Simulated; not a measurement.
# SrZrS3 (Pnma): the dielectric response by several routes

How strongly does SrZrS3 (Pnma) screen? Routes: perturbation theory, a sum over states and the RPA step of G0W0.

Program: an electronic-structure code. Level of theory: linear response on LDA, plane waves, PAW. Results are calculated unless marked as measured.

## Step 1: Starting point

The structure is orthorhombic, space group Pnma (No. 62). The conventional cell has a = 7.103 Å, b = 9.758 Å, c = 6.731 Å, α = 90.00°, β = 90.00°, γ = 90.00°. Nearest to Sr lie 8 S at 2.96 to 3.38 Å. Zr has 6 S at 2.53 to 2.56 Å nearest. S has 2 Zr at 2.53 Å and 2 Sr at 2.96 to 2.97 Å nearest. Nearest to S lie 2 Zr at 2.54 to 2.56 Å and 3 Sr at 3.00 to 3.38 Å. Farther neighbours and most contacts between anions are not listed.

Geometry: measured lattice cell, ions relaxed with LDA; the structure entry is the Materials Project's. The runs that relaxed it are not among those shown. The default PAW set here is soft_2. Its files were made with PBE.

## Step 2: Response to a homogeneous field

ε∞ sets how strongly the crystal screens. Perturbation theory gives it with local fields and without a sum over empty bands.

This step: dielectric response by perturbation theory, LDA, plane waves, PAW.

input.yaml reads:

```yaml
crystal:
  lattice:
    - [7.103, 0.0, 0.0]
    - [0.0, 9.758, 0.0]
    - [0.0, 0.0, 6.731]
  atoms:
    - { symbol: Sr, position: [0.0807734356, 0.25, 0.4749539902] }
    - { symbol: Sr, position: [0.4192265644, 0.75, 0.9749539902] }
    - { symbol: Sr, position: [0.5807734356, 0.25, 0.0250460098] }
    - { symbol: Sr, position: [0.9192265644, 0.75, 0.5250460098] }
    - { symbol: Zr, position: [0.0, 0.0, 0.0] }
    - { symbol: Zr, position: [0.5, 0.0, 0.5] }
    - { symbol: Zr, position: [0.5, 0.5, 0.5] }
    - { symbol: Zr, position: [0.0, 0.5, 0.0] }
    - { symbol: S, position: [0.5196191021, 0.75, 0.4027317495] }
    - { symbol: S, position: [0.9803808979, 0.25, 0.9027317495] }
    - { symbol: S, position: [0.0196191021, 0.75, 0.0972682505] }
    - { symbol: S, position: [0.4803808979, 0.25, 0.5972682505] }
    - { symbol: S, position: [0.3026785103, 0.0502321861, 0.1933251805] }
    - { symbol: S, position: [0.1973214897, 0.9497678139, 0.6933251805] }
    - { symbol: S, position: [0.8026785103, 0.4497678139, 0.3066748195] }
    - { symbol: S, position: [0.6973214897, 0.5502321861, 0.8066748195] }
    - { symbol: S, position: [0.3026785103, 0.4497678139, 0.1933251805] }
    - { symbol: S, position: [0.1973214897, 0.5502321861, 0.6933251805] }
    - { symbol: S, position: [0.8026785103, 0.0502321861, 0.3066748195] }
    - { symbol: S, position: [0.6973214897, 0.9497678139, 0.8066748195] }
kpoints:
  mp_grid: { grid: [4, 2, 4] }
hamiltonian:
  xc: lda
scf:
  occupations: { method: fixed }
dielectric: {}
```

Started as:

```sh
> dft run input.yaml --threads 32 --pin off --max-ram 129024MiB --backend cuda --events-out ev --progress --plain --runs-dir out --devices 1 --max-vram 157GiB  # rebuilt from the run's record
```

Numbers of over 12 decimals in the logs are rounded to 6 here.

What it wrote:

```text
GPUs: using 1 of 1 available (devices: 1).
Engine: dft, aarch64-unknown-linux-gnu
Pseudopotentials: kind: paw
Pseudopotential: Sr, paw, valence charge 10, recommended cutoff 420 eV (normal), Sr.paw
Pseudopotential: Zr, paw, valence charge 12, recommended cutoff 420 eV (normal), Zr.paw
Pseudopotential: S, paw, valence charge 6, recommended cutoff 420 eV (normal), S.paw
Functional definition: SPW92
  exchange = slater_x
  correlation = pw_c
[...]
Crystal: 20 atoms, lattice volume = 466.533 Å³
Basis set: ecut = 420 eV, 9129 PW (Γ), exchange–correlation on 96×144×96 points (8 copies of the dense FFT grid, shifted against one another)
Bands: 100, of which v1, the nominal top of the filled ones, is band 80 counted from 1 (79 counted from 0)
Symmetry: 8 space group operations
k-points: 20 of 32 (irreducible under 1 space group operation, time reversal used)
Non-local potential: Sr, projectors of the file, l = 0: 3, l = 1: 2, l = 2: 2
Non-local potential: Zr, projectors of the file, l = 0: 3, l = 1: 2, l = 2: 2, l = 3: 2
Non-local potential: S, projectors of the file, l = 0: 2, l = 1: 2, l = 2: 2
PAW form: soft (Blöchl's): semilocal exchange-correlation on the pseudo side does not see the compensation charge
PAW frozen core: Sr, regenerated for the run's functional, and the local potential with it (the file was generated under x = pbe(κ = 0.804, μ = 0.219515), c = pbe(β = 0.066725))
PAW frozen core: Zr, regenerated for the run's functional, and the local potential with it (the file was generated under x = pbe(κ = 0.804, μ = 0.219515), c = pbe(β = 0.066725))
PAW frozen core: S, regenerated for the run's functional, and the local potential with it (the file was generated under x = pbe(κ = 0.804, μ = 0.219515), c = pbe(β = 0.066725))
PAW one-centre angular grid: Sr, 110 points (default); XC on 64 Gauss nodes
PAW one-centre angular grid: Zr, 590 points (default); XC on 64 Gauss nodes
PAW one-centre angular grid: S, 110 points (default); XC on 64 Gauss nodes
Initial density: superposition of atomic densities (neutral atoms: chi_scale 0, normalization atom), corrected by the library's trained network
Initial wavefunctions: pseudopotential atomic-orbital guess
[...]
Functional: x = slater, c = lda
SCF iter   1: F=—  HF=-40559.040225 eV  |F-HF|=—  |Δ(HF+E_count)|=         —  Δρ=6.95e-3  dr2=3.29e-1  ethr=1.77e-3  ⟨swp⟩=5.0  Hψ=7857  notcnv=0  defer=310
preconditioner: auto → Resta (q_TF=auto, 2.283 Å⁻¹)  ε∞=4.6  [insulator: Δε(μ)=0.938 eV  Ē_g=9.891 eV  n_scr=98 (ndim 8)  ℏωp=18.8 eV  f_vac=0.002  ε∞_Penn≈4.6]
SCF iter   2: F=—  HF=-40558.976206 eV  |F-HF|=—  |Δ(HF+E_count)|=   6.40e-2  Δρ=2.96e-3  dr2=2.57e-2  ethr=2.06e-4  ⟨swp⟩=2.5  Hψ=3090  notcnv=0  defer=350
[...]
SCF iter  10: F=-40558.969708 eV  HF=-40558.969708 eV  |F-HF|=7.28e-12  |Δ(HF+E_count)|=  2.18e-11  Δρ=4.01e-8  dr2=1.23e-11  ethr=1.00e-12  ⟨swp⟩=16.0  Hψ=10826  notcnv=0
SCF 1 converged in 10 iterations: F = -40558.969708 eV  dr2 = 1.23e-11
  greatest PAW one-centre occupation: 0.997 electrons in one spin orbital (limit 2), on the Zr atom at site 7 (counted from 0), in its partial waves of l = 0
the response reads at least the filled bands of the reference SCF and the lowest empty band at each k-point, and that SCF's band table does not vouch for those bands. The notice of the band table in this run's record says why
[...]
DFPT response loops at Γ: preconditioner auto → Resta (q_TF=auto, 2.283 Å⁻¹)  ε∞=7.4 (no band partly filled); β = 1.00, the filter's whole step (`scf.mixing.beta` (0.50) is not read by the response loops at its default; to damp them type it under 1.00, their step now; it binds the ground state too); Broyden in place of MSR1
── the response to a field inside a basis, on 8×6×8 k-points: an SCF that follows is theirs, and a resumed run solves both again ──
[...]
Bands: 81, of which v1, the nominal top of the filled ones, is band 80 counted from 1 (79 counted from 0)
k-points: 48 of 384
[...]
Eigensolver: Dense (48 Hₖ)
SCF iter   1: F=—  HF=-40558.773626 eV  |F-HF|=—  |Δ(HF+E_count)|=         —  Δρ=4.83e-4  dr2=5.92e-4  ethr=1.00e-1
preconditioner: auto → Resta (q_TF=auto, 2.283 Å⁻¹)  ε∞=6.3  [insulator: Δε(μ)=1.226 eV  Ē_g=8.204 eV  n_scr=98 (ndim 8)  ℏωp=18.8 eV  f_vac=0.000  ε∞_Penn≈6.3]
SCF iter   2: F=—  HF=-40558.773559 eV  |F-HF|=—  |Δ(HF+E_count)|=   6.71e-5  Δρ=2.60e-4  dr2=1.07e-4  ethr=3.70e-7
SCF iter   3: F=—  HF=-40558.773559 eV  |F-HF|=—  |Δ(HF+E_count)|=   4.55e-7  Δρ=5.22e-5  dr2=1.02e-5  ethr=6.67e-8
SCF iter   4: F=—  HF=-40558.773558 eV  |F-HF|=—  |Δ(HF+E_count)|=   9.13e-7  Δρ=8.75e-6  dr2=5.76e-7  ethr=6.40e-9
SCF iter   5: F=-40558.773558 eV  HF=-40558.773558 eV  |F-HF|=1.78e-8  |Δ(HF+E_count)|=   4.56e-8  Δρ=3.04e-6  dr2=5.22e-8  ethr=3.60e-10
SCF 1 converged in 5 iterations: F = -40558.773558 eV  dr2 = 5.22e-8
[...]
DFPT response loops at Γ: preconditioner auto → Resta (q_TF=auto, 2.283 Å⁻¹)  ε∞=7.0 (no band partly filled); β = 1.00, the filter's whole step (`scf.mixing.beta` (0.50) is not read by the response loops at its default; to damp them type it under 1.00, their step now; it binds the ground state too); Broyden in place of MSR1
WARN: field response: inside a basis, on 8×6×8 points, no mesh in reach settles it: take ε∞, Z* and everything formed from them with what they may err, as stated (eps_inf_uncertainty, zstar_uncertainty_e), and compare with field_mesh: kpoints on a denser kpoints.mp_grid
SCF converged after 10 iterations
Free energy (F): -40558.969708 eV
Harris-Foulkes:  -40558.969708 eV  (|F-HF|=7.28e-12)
Internal energy: -40558.969708 eV  (E = F + TS)
E sigma→0 (E₀):  -40558.969708 eV
Fermi energy:    6.983434 eV
--- Per-component energies (eV) ---
  E_band       = -979.902231
  E_kinetic    = 3606.314630
  E_local      = -7416.902669  (includes V_loc(G=0)·N_el)
  E_nonlocal   = 1502.277498
  E_hartree    = 2185.634426
  E_xc         = -2491.752298
  E_vxc        = -2473.287892  (∫ρ·V_xc dr)
  E_paw        = -28607.682445  (= ΣΔE_a)
  E_vpaw       = -569.572841  (= ΣTr[D̂ρ^β])
  E_aug_tail   = 0.000101  (compensation charges beyond the density's cutoff)
  E_ewald      = -9341.355466
  E_core_change = 4.496516  (= ΣΔE_core)
  E_smearing   = -0.000000  (= −TS)
  E_closure    = 0.000000  (closes the sum)
  Σ components = -40558.969708   (vs F -40558.969708, Δ=0.00e0)
--- Band table (eV; the first three rows and the last of 20) ---
[... rows of the band table ...]
--- Dielectric response (ions clamped): 3 representative field directions + reference, inside a basis on a mesh of 384 k-points (Σ response iterations 12) ---
  ε∞ (high-frequency dielectric tensor):
       10.111284     0.000000     0.000000
        0.000000     9.960879     0.000000
        0.000000     0.000000     9.438264
  Born effective charges Z* (e; rows j = field, columns β = displacement):
    site 0:
         2.45805    0.00000    0.21331
         0.00000    2.46096    0.00000
         0.16626    0.00000    2.46678
    site 1:
         2.45805    0.00000   -0.21331
         0.00000    2.46096    0.00000
        -0.16626    0.00000    2.46678
    site 2:
         2.45805    0.00000   -0.21331
         0.00000    2.46096    0.00000
        -0.16626    0.00000    2.46678
    site 3:
         2.45805    0.00000    0.21331
         0.00000    2.46096    0.00000
         0.16626    0.00000    2.46678
    site 4:
         7.73521   -0.06039   -0.90735
        -0.28846    7.61766   -1.16526
         1.14571    1.48691    7.08905
    site 5:
         7.73521   -0.06039    0.90735
        -0.28846    7.61766    1.16526
        -1.14571   -1.48691    7.08905
    site 6:
         7.73521    0.06039    0.90735
         0.28846    7.61766   -1.16526
        -1.14571    1.48691    7.08905
    site 7:
         7.73521    0.06039   -0.90735
         0.28846    7.61766    1.16526
         1.14571   -1.48691    7.08905
    site 8:
        -1.79690    0.00000   -0.35448
         0.00000   -6.06118   -0.00000
        -0.01323   -0.00000   -2.12125
    site 9:
        -1.79690    0.00000    0.35448
         0.00000   -6.06118   -0.00000
         0.01323   -0.00000   -2.12125
    site 10:
        -1.79690    0.00000    0.35448
         0.00000   -6.06118   -0.00000
         0.01323   -0.00000   -2.12125
    site 11:
        -1.79690    0.00000   -0.35448
         0.00000   -6.06118   -0.00000
        -0.01323   -0.00000   -2.12125
    site 12:
        -4.19818   -0.08615   -2.01181
[...]
site 13:
[...]
site 14:
[...]
site 15:
[...]
site 16:
        -4.19818    0.08615   -2.01181
         0.10233   -2.00872   -0.00033
        -1.93085    0.04328   -3.71729
    site 17:
        -4.19818    0.08615    2.01181
         0.10233   -2.00872    0.00033
         1.93085   -0.04328   -3.71729
    site 18:
        -4.19818   -0.08615    2.01181
        -0.10233   -2.00872   -0.00033
         1.93085    0.04328   -3.71729
    site 19:
        -4.19818   -0.08615   -2.01181
        -0.10233   -2.00872    0.00033
        -1.93085   -0.04328   -3.71729
  Z* charge neutrality: 5.674e-2 e pre-enforcement
  solved inside a basis spanned on kpoints, on 8×6×8 k-points, which do not settle them: ε∞ is read to err by 1.0e-1, Z* by 1.1e-1 e (field_mesh: kpoints solves on kpoints); Z* is corrected for what the basis lacks
```

Wall time 11 s (1 × NVIDIA GB200 with 32 threads of Arm Neoverse V2, shared host); peak memory 8.6 GiB.

The column dr2 measures how far the density is from self-consistency, as an energy; F and HF (Harris–Foulkes) agree once it is small.

Numbers from this step:

```
stated error of ε∞ : 0.1
```

One over ε∞ averages 0.10, well under the quarter of exact exchange in PBE0, which by this rule of thumb may open the gap too far.

High-frequency dielectric tensor:

```
10.11  0.00  0.00
 0.00  9.96  0.00
 0.00  0.00  9.44
```

Born effective charge (e), principal values of the symmetric part by kind of site:

| atom | atoms with these values | low | middle | high | mean |
| --- | --- | --- | --- | --- | --- |
| Sr1 | 4 | 2.27 | 2.46 | 2.65 | 2.46 |
| Zr5 | 4 | 7.01 | 7.57 | 7.86 | 7.48 |
| S9 | 4 | -6.06 | -2.20 | -1.71 | -3.33 |
| S13 | 8 | -5.95 | -2.04 | -1.94 | -3.31 |

In full for Sr1:

```
2.46 0.00 0.21
0.00 2.46 0.00
0.17 0.00 2.47
```

## Step 3: Independent-particle spectrum

The independent-particle spectrum shows where the oscillator strength lies, before excitons and local fields.

This step: independent-particle optics on LDA, plane waves, PAW.

Edit input.yaml of step 2 so:

```diff
@@ -32,2 +32,4 @@
   occupations: { method: fixed }
-dielectric: {}
+  n_extra_bands: 319
+output:
+  optics: { e_range: [0, 25], de: 0.1, sigma: 0.2 }
```

What it wrote:

```text
[...]
GPUs: using 1 of 1 available (devices: 1).
[...]
device memory: the entry about to start is reckoned to put 31.0 GiB on a device that reports 182.5 GiB free (of which the cap on the GPU budget leaves the run 157.0 GiB)
GPU FFT provider: cuFFT
GPU libraries: cuBLAS 13.8.1, cuFFT 12.4.0, cuSOLVER 12.3.2
GPU matrix products: emulated (plane waves: as basis.precision tells), large ones in fixed point in workspaces of 1.00 GiB
Crystal: 20 atoms, lattice volume = 466.533 Å³
Basis set: ecut = 420 eV, 9129 PW (Γ)
Bands: 399, of which v1, the nominal top of the filled ones, is band 80 counted from 1 (79 counted from 0)
Symmetry: 8 space group operations
[...]
k-points: 18 of 32
[...]
GPU buffer pool allocated for 155520 grid points (all kernels)
GPU transforms: local potential and band sums: pruned to the plane-wave sphere, on 48×72×45
[...]
SCF iter   1: F=—  HF=-40559.049213 eV  |F-HF|=—  |Δ(HF+E_count)|=         —  Δρ=6.87e-3  dr2=3.16e-1  ethr=1.77e-3  ⟨swp⟩=4.6  Hψ=25050  notcnv=0  defer=5647
[...]
SCF iter  11: F=-40558.969689 eV  HF=-40558.969689 eV  |F-HF|=7.28e-12  |Δ(HF+E_count)|=  1.46e-11  Δρ=1.87e-8  dr2=1.73e-12  ethr=1.00e-12  ⟨swp⟩=13.9  Hψ=63786  notcnv=0
SCF 1 converged in 11 iterations: F = -40558.969689 eV  dr2 = 1.73e-12
[...]
Optics k sum: 0 of 18 k-points
Optics k sum: 1 of 18 k-points
[...]
Optics k sum: 18 of 18 k-points
[...]
SCF converged after 11 iterations
Free energy (F): -40558.969689 eV
[...]
Internal energy: -40558.969689 eV  (E = F + TS)
E sigma→0 (E₀):  -40558.969689 eV
Fermi energy:    6.983434 eV
[...]
--- Band table (eV; the first three rows and the last of 18) ---
[... rows of the band table ...]
```

The job ended after 13 s (1 × NVIDIA GB200 with 32 threads; peak memory 11 GiB).

This step gave:

| Item | Value |
| --- | --- |
| ε∞ without local fields (xx, yy, zz) | 10.95, 10.83, 10.42 |
| electrons in the f-sum (xx, yy, zz) | 139.2, 139.3, 139.2 |
| bands in the explicit sum (the static value is completed to all bands) | 399 |

The sum gives ε∞ = 10.95, 10.83 and 10.42 without local fields.

Independent particles, no local fields, Gaussian width 0.2 eV. ε₂ against photon energy; read off at these points:

| photon energy (eV) | xx | yy | zz |
| --- | --- | --- | --- |
| 0.0 | 0 | 0 | 0 |
| 1.0 | 0.116 | 0.161 | 0.192 |
| 2.0 | 8.01 | 7.08 | 6.75 |
| 2.8 | 13.3 | 13.3 | 12.4 |
| 3.0 | 12.5 | 14.9 | 12.7 |
| 4.0 | 3.68 | 3.60 | 3.40 |
| 5.0 | 5.81 | 5.51 | 6.54 |
| 6.0 | 5.75 | 6.59 | 6.23 |
| 6.6 | 6.38 | 7.23 | 7.04 |
| 6.7 | 6.55 | 7.33 | 7.03 |
| 7.0 | 6.34 | 6.56 | 6.26 |
| 7.3 | 6.57 | 6.29 | 5.65 |
| 8.0 | 4.89 | 4.82 | 5.09 |
| 9.0 | 3.46 | 3.16 | 3.43 |
| 10.0 | 2.78 | 2.57 | 2.58 |
| 11.0 | 2.11 | 2.24 | 2.08 |
| 12.0 | 2.13 | 1.95 | 1.92 |
| 13.0 | 1.86 | 1.75 | 1.96 |
| 14.0 | 1.50 | 1.46 | 1.47 |
| 15.0 | 0.904 | 0.899 | 0.900 |
| 16.0 | 0.571 | 0.584 | 0.603 |
| 17.0 | 0.457 | 0.423 | 0.446 |
| 18.0 | 0.387 | 0.394 | 0.379 |
| 19.0 | 0.258 | 0.234 | 0.249 |
| 20.0 | 0.313 | 0.369 | 0.384 |
| 21.0 | 0.877 | 1.15 | 1.09 |
| 22.0 | 1.03 | 1.31 | 1.24 |
| 22.6 | 1.49 | 1.47 | 1.06 |
| 23.0 | 1.13 | 0.889 | 1.03 |
| 24.0 | 0.334 | 0.299 | 0.326 |
| 25.0 | 0.275 | 0.234 | 0.252 |

(Part 1 of 2 ends here.)

[Paths, hosts, dates, memory and timing lines, banners, echoed tables and standing remarks are left out of the program output.]

[Logs are printed without paths, hosts, clocks, repeated set-up lines and the standing remarks that a program may print on its own settings, such as how far it seeks lower states.]

[Runs of the session that timed out or met a known fault of the program may be left out.]

[Cells called generated may have been cut or substituted from an entry of the Crystallography Open Database or the Materials Project.]

[Hosts, paths, dates, database ids (printed as entryN), source tags and the programs' standing remarks are cut or masked in the printed files.]
